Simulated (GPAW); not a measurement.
# O K edge and coordination

What changes at the O K edge between sites of different coordination?

Each spectrum comes from a core-hole supercell calculation (GPAW, LDA, excited-electron core hole (neutral cell), supercells with 7.0 to 7.7 Å between holes, Gaussian full width 0.9 eV up to 4 eV, rising linearly to 3.5 eV at 25 eV, without spin-orbit coupling). Logs are left out.

## 1. The absorbers

| crystal | absorber's surroundings | own zero (eV) | rising edge (eV) | first and strongest maxima up to 24 eV above its own zero, eV (height) |
| --- | --- | --- | --- | --- |
| BaBiO3 (Pm-3m) | 2 Bi at 2.21 Å (linear, site symmetry 4/mmm) | 523.8 | 526.6 | 0.3 eV (0.41), 3.9 eV (2.85), 4.9 eV (3.08), 7.3 eV (1.28) and 14.7 eV (1.01) |
| Bi2TeO2 (C2) | 4 Bi at 2.34 Å (tetrahedral, site symmetry 2) | 525.1 | 525.2 | 1.3 eV (2.95), 9.0 eV (0.98) and 14.2 eV (1.36) |

The rising edge is the photon energy at which the scaled intensity first reaches 0.6 (total-energy differences, less 8.8 eV, the free-atom term for the hole's spin); it carries a common error. In the free atom LDA prices this hole about 4 eV below PBE, which is itself good to a few eV.

## 2. The spectra

Energy from 523.8 eV, the lowest zero; each curve has a mean of 1 over its first 20 eV:

| E (eV) | BaBiO3 | Bi2TeO2 |
| --- | --- | --- |
| -2.00 | 0.00 | 0.00 |
| -1.25 | 0.00 | 0.00 |
| -0.50 | 0.06 | 0.00 |
| 0.25 | 0.41 | 0.00 |
| 1.00 | 0.24 | 0.15 |
| 1.75 | 0.08 | 1.24 |
| 2.50 | 0.32 | 2.86 |
| 3.25 | 1.71 | 2.23 |
| 4.00 | 2.84 | 2.02 |
| 4.75 | 3.02 | 1.60 |
| 5.50 | 2.46 | 0.94 |
| 6.25 | 1.33 | 0.35 |
| 7.00 | 1.23 | 0.30 |
| 7.75 | 1.18 | 0.26 |
| 8.50 | 0.73 | 0.49 |
| 9.25 | 0.69 | 0.84 |
| 10.00 | 0.93 | 0.95 |
| 10.75 | 0.99 | 0.95 |
| 11.50 | 0.74 | 0.79 |
| 12.25 | 0.55 | 0.71 |
| 13.00 | 0.60 | 0.66 |
| 13.75 | 0.82 | 0.71 |
| 14.50 | 1.00 | 1.02 |
| 15.25 | 0.95 | 1.33 |
| 16.00 | 0.77 | 1.30 |
| 16.75 | 0.63 | 1.04 |
| 17.50 | 0.58 | 0.83 |
| 18.25 | 0.60 | 0.74 |
| 19.00 | 0.67 | 0.71 |
| 19.75 | 0.75 | 0.67 |
| 20.50 | 0.82 | 0.65 |
| 21.25 | 0.87 | 0.68 |
| 22.00 | 0.92 | 0.75 |
| 22.75 | 1.02 | 0.84 |
| 23.50 | 1.16 | 0.94 |
| 24.25 | 1.36 | 1.03 |
| 25.00 | 1.57 | 1.09 |
| 25.75 | 1.71 | 1.11 |
| 26.50 | 1.70 | 1.09 |
| 27.25 | 1.53 | 1.05 |
| 28.00 | 1.28 | 1.01 |
| 28.75 | 1.02 | 0.99 |
| 29.50 | 0.84 | 0.98 |
| 30.25 | 0.77 | 0.95 |
| 31.00 | 0.80 | 0.91 |
| 31.75 | 0.90 | 0.85 |

## 3. Reading

After the best relative shift (up to 4 eV allowed) the shapes differ by 37 % r.m.s. (of the curve's own r.m.s. level). Between 0 and 20 eV on the axis shown, they part most near 2.6 eV, where Bi2TeO2 (C2) is higher by 2.5. The rising edges span 1.3 eV, lowest for Bi2TeO2 (C2). The lower edge belongs to the site with more neighbours (4 against 2). A K edge sees empty p states on the absorber.

 Lifetime broadening is put in by hand, and intensities beyond about 20 eV depend on it. Meshes are coarse enough for small ripples in Bi2TeO2 (C2). An odd electron count makes a spin-paired run metallic (right for a metal, not for a magnetic or distorted insulator) in BaBiO3 (Pm-3m). No gap over 0.35 eV is found on the unit cell's mesh (right for a metal, a fault of the functional for a small-gap or correlated insulator) in BaBiO3 (Pm-3m) and Bi2TeO2 (C2). The structures are entries of the Materials Project (computed), used as given.

Measured cost of this study's runs, whether or not they are used above (GPAW, LDA, cutoff 500 eV), all on 4 MPI ranks of Arm Neoverse V2, shared host:

| run | formula | atoms | k-mesh | spectrum's k-mesh | empty bands | core hole | wall time |
| --- | --- | --- | --- | --- | --- | --- | --- |
| SCF | Bi2TeO2 | 5 | 7×7×4 | – | – | – | 30 s |
| SCF | Bi2TeO2 | 20 | 3×2×2 | – | – | – | 77 s |
| core-level spectrum | Bi2TeO2 | 20 | 3×2×2 | 3×3×3 | 243 | XCH | 9.6 min |
| SCF | BaBiO3 | 5 | 6×6×6 | – | – | – | 13 s |
| SCF | BaBiO3 | 20 | 4×4×4 | – | – | – | 2.1 min |
| core-level spectrum | BaBiO3 | 20 | 4×4×4 | 5×5×5 | 209 | XCH | 12 min |
| SCF | BaBiO3 | 20 | 3×3×3 | – | – | – | 49 s |

[Hosts, paths, dates, database ids (printed as entryN), source tags and the programs' standing remarks are cut or masked in the printed files.]
